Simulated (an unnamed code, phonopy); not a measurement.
# K (Im-3m): thermal expansion from first principles, part 4 of 4

Aim: the lattice, expansion, heat capacity and bulk modulus of K as it warms.

What experiment has found for this phase:
- heat capacity C_P per formula unit 29.4 J/mol/K near room temperature (given in “High-Throughput Prediction of Finite-Temperature Properties using the Quasi-Harmonic Approximation”, 2016, arXiv:1603.06924)

unnamed code; DFT PBEsol, scalar-relativistic, plane waves, PAW.

So far, isothermal bulk modulus at 298 K (GPa): step 6 (phonons on strained cells, cutoff 487.2 eV, k-mesh 8×8×8) 2.77; step 9 (the quasi-harmonic study, cutoff 320 eV, k-mesh 12×12×12) 2.76. Also principal linear expansion coefficients at 298 K (× 1e-6/K): step 6 88.8. The relaxed cell has a = 5.215 Å (conventional setting).

The database entry behind the starting cell lists a temperature near 5 K, so it need not match the best structure at ambient conditions.

## Step 10: Quasi-harmonic fit by phonopy

This step: DFT PBEsol, scalar-relativistic, plane waves, PAW (phonopy 4.10.0).

The energy (each curve on its own zero) by volume; values in meV/atom:

```
volume (Å³/atom)  static  F at 0 K  F at 300 K
           70.92       0      0.53        4.54
           71.99    0.16      0.51        3.21
           73.50    1.03      1.13        1.97
           74.82    2.27      2.15        1.35
           76.17    4.02      3.69        1.19
           77.54    6.24       5.7        1.46
```

Phonopy-qha, vinet fit of F(V) at each temperature. Qha vinet, by row:

```
T (K)  fitted volume (Å³/atom)  alpha_V (1e-6/K)  B_T (GPa)  C_P (J/mol-atom/K)  Grueneisen
   75                    72.13             191.8        3.5               23.72       1.274
  100                    72.49               205       3.43               24.78       1.292
  125                    72.87             214.1       3.36               25.41       1.305
  150                    73.27             221.7       3.29               25.87       1.316
  175                    73.69             228.9       3.21               26.27       1.328
  200                    74.12             236.1       3.13               26.65       1.339
  225                    74.56             243.5       3.06               27.01       1.352
  250                    75.02             251.3       2.98               27.39       1.364
  275                     75.5             259.6       2.89               27.78       1.377
```

Volume expansion coefficient against temperature; values in 1e-6/K:

```
temperature (K)  phonopy-qha, Vinet  unnamed's own study
           75.0                 192                 194
          100.0                 205                 206
          125.0                 214                 215
          150.0                 222                 223
          175.0                 229                 231
          200.0                 236                 238
          225.0                 244                 246
          250.0                 251                 255
          275.0                 260                 264
```

## Step 11: Phonons on strained cells, cutoff 487.2 eV, k-mesh 12×12×12 (run 2)

The study relaxes the crystal at several strains, solves the phonons on some of them and minimises the free energy at each temperature (static energy, vibrations, the electrons in a metal, and PV under a set pressure); the q-mesh sets how far the force constants reach.

This step: DFT PBEsol, scalar-relativistic, plane waves, PAW (unnamed code).

input.yaml

```yaml
crystal:
  lattice:
    - [-2.607429736, 2.607429736, 2.607429736]
    - [2.607429736, -2.607429736, 2.607429736]
    - [2.607429736, 2.607429736, -2.607429736]
  atoms:
    - { symbol: K, position: [0.0, 0.0, 0.0] }
kpoints:
  mp_grid: { grid: [12, 12, 12] }
hamiltonian:
  xc: pbesol
scf:
  occupations: { method: methfessel_paxton, width: 0.2 }
output:
  eigenvalues: true
phonons:
  method: fd
  qmesh: [2, 2, 2]
  temperatures: { t_max: 300.0, t_step: 25 }
  thermal_expansion: {}
```

Run with:

```
$ dft run input.yaml --threads 4 --pin off --max-ram 8192MiB --backend cpu --events-out ev --progress --plain --runs-dir out
```

Numbers of over 12 decimals in the logs are rounded to 6 here.

Output:

```text
[...]
Crystal: 1 atoms, lattice volume = 70.908 Å³
Basis set: ecut = 487.2 eV, 1745 PW (Γ), exchange–correlation on 72×72×72 points (8 copies of the dense FFT grid, shifted against one another)
Bands: 9, of which v1, the nominal top of the filled ones, is band 5 counted from 1 (4 counted from 0)
Symmetry: 48 space group operations
[...]
k-points: 72 of 1728
[...]
298.15    4.61899    4.61899    4.61899    75.8611 |   88.17   88.17   88.17  264.51 |       - |    28.038    25.375 |     2.79     3.09
   300.00    4.61974    4.61974    4.61974    75.8982 |   88.40   88.40   88.40  265.20 |  264.92 |    28.069    25.380 |     2.79     3.08
[...]
vibrations' free energy: its fit leaves 0.0000 meV an atom at the most
[...]
free energies summed between the sampled wave vectors
[...]
[key lines of the parts left out:]
SCF converged after 8 iterations
Free energy (F): -1516.027465 eV
Fermi energy:    1.851176 eV
P = ⅓ Tr σ = -0.0000 GPa (-0.000 kbar)
```

Elapsed: 4.2 min, on 4 threads of Arm Neoverse V1, shared host; peak memory 1.2 GiB.

Changing the q-mesh (4×4×4 → 2×2×2), the cutoff (320 → 487.2 eV) and the phonon method (dfpt → fd) takes the volume expansion at 298 K from 273 to 265 × 10⁻⁶/K and B_T from 2.76 to 2.79 GPa.

## Step 12: Side by side

Times are for 4 threads of Arm Neoverse V1, shared host. The runs compared:

```
no.  functional  cutoff (eV)    k-mesh  q-mesh  method  pressure (GPa)  volume expansion coefficient at 298 K (1e-6/K)  C_P at 298 K (J/mol-atom/K)  isothermal bulk modulus at 298 K (GPa)     time  memory (GiB)
  1      pbesol        487.2     8×8×8   4×4×4    dfpt               0                                           266.4                        28.07                                   2.773    7 min           1.2
  2      pbesol          320  12×12×12   4×4×4    dfpt               0                                           273.3                        28.19                                   2.759   11 min           1.7
  3      pbesol        487.2  12×12×12   2×2×2      fd               0                                           264.5                        28.04                                   2.794  4.2 min           1.2
```

The runs together, line volume. Table of expansion coefficient, volume by temperature; values in 1e-6/K:

```
temperature (K)  pbesol, 487.2, 8×8×8, 4×4×4, dfpt, 0  pbesol, 320, 12×12×12, 4×4×4, dfpt, 0  pbesol, 487.2, 12×12×12, 2×2×2, fd, 0
              0                                     0                                      0                                      0
             25                                   103                                    105                                    103
             50                                   168                                    171                                    168
             75                                   191                                    194                                    190
            100                                   203                                    206                                    202
            125                                   212                                    215                                    211
            150                                   220                                    223                                    219
            175                                   227                                    231                                    226
            200                                   234                                    238                                    233
            225                                   242                                    246                                    240
            250                                   250                                    255                                    248
            275                                   258                                    264                                    256
            298                                   266                                    273                                    265
            300                                   267                                    274                                    265
```

The runs together, line C_P. The heat capacity, C_P by temperature; values in J/mol-atom/K:

```
temperature (K)  pbesol, 487.2, 8×8×8, 4×4×4, dfpt, 0  pbesol, 320, 12×12×12, 4×4×4, dfpt, 0  pbesol, 487.2, 12×12×12, 2×2×2, fd, 0
              0                                     0                                      0                                      0
             25                                  13.2                                   13.2                                   13.2
             50                                  21.0                                   21.0                                   21.0
             75                                  23.5                                   23.5                                   23.5
            100                                  24.6                                   24.6                                   24.6
            125                                  25.3                                   25.3                                   25.2
            150                                  25.8                                   25.8                                   25.7
            175                                  26.2                                   26.2                                   26.2
            200                                  26.6                                   26.6                                   26.5
            225                                  26.9                                   27.0                                   26.9
            250                                  27.3                                   27.4                                   27.3
            275                                  27.7                                   27.8                                   27.7
            298                                  28.1                                   28.2                                   28.0
            300                                  28.1                                   28.2                                   28.1
```

## Step 13: Free-energy fit

This step: DFT PBEsol, scalar-relativistic, plane waves, PAW (phonopy 4.10.0).

## Step 14: Outcome

| Item | Value |
| --- | --- |
| settings of these figures | PBEsol, 487.2 eV, k 8×8×8, q 4×4×4 |
| volume expansion coefficient at 298 K | 266.4 1e-6/K |
| C_P at 298 K | 28.07 J/mol-atom/K |
| entropy at 298 K | 64.77 J/mol-atom/K |
| isothermal bulk modulus at 298 K | 2.773 GPa |
| Grüneisen parameter at 298 K | 1.334 |
| volume at 298 K | 76.10 Å³/atom |
| principal linear expansion coefficients at 298 K | 88.82, 88.82, 88.82 1e-6/K |

In words: Near room temperature K expands by 266 × 10⁻⁶/K in volume by PBEsol, with C_P = 28.1 J/(mol K) per mole of atoms and B_T = 2.77 GPa. C_P at room temperature is 113 % of the classical 3R an atom; C_V is 102 %, and the rest is expansion work. In this metal the study includes the electrons' free energy, which adds a term that grows with temperature, so the heat capacities need not level off at 3R. A measured heat capacity per formula unit near room temperature is 29.4 J/mol/K (arXiv:1603.06924); the calculated 28.1 J/mol/K differs by -5 %. Changing the q-mesh, k-mesh, cutoff and phonon method moves the volume expansion at 298 K between 265 and 273 × 10⁻⁶/K, while the CPU time spans a factor of 2.7. The study on the 1×1×1 q-mesh stopped because modes went imaginary in one of its cells, a sign that the phase is near an instability or that the meshes are too coarse for it. The PAW files were made for PBE and are used here under another functional, for which the program regenerates the frozen cores.

[Logs are printed without paths, hosts, clocks, repeated set-up lines and the standing remarks that a program may print on its own settings, such as how far it seeks lower states.]

[Hosts, paths, dates, database ids (printed as entryN), source tags and the programs' standing remarks are cut or masked in the printed files.]

[A step with changed settings may run another functional than the one named; its input shows which.]

[Pressures of single members of a volume series are the stress at the run's cutoff; with an incomplete basis they can lie off −dE/dV of the same runs, and they are not shown converged.]
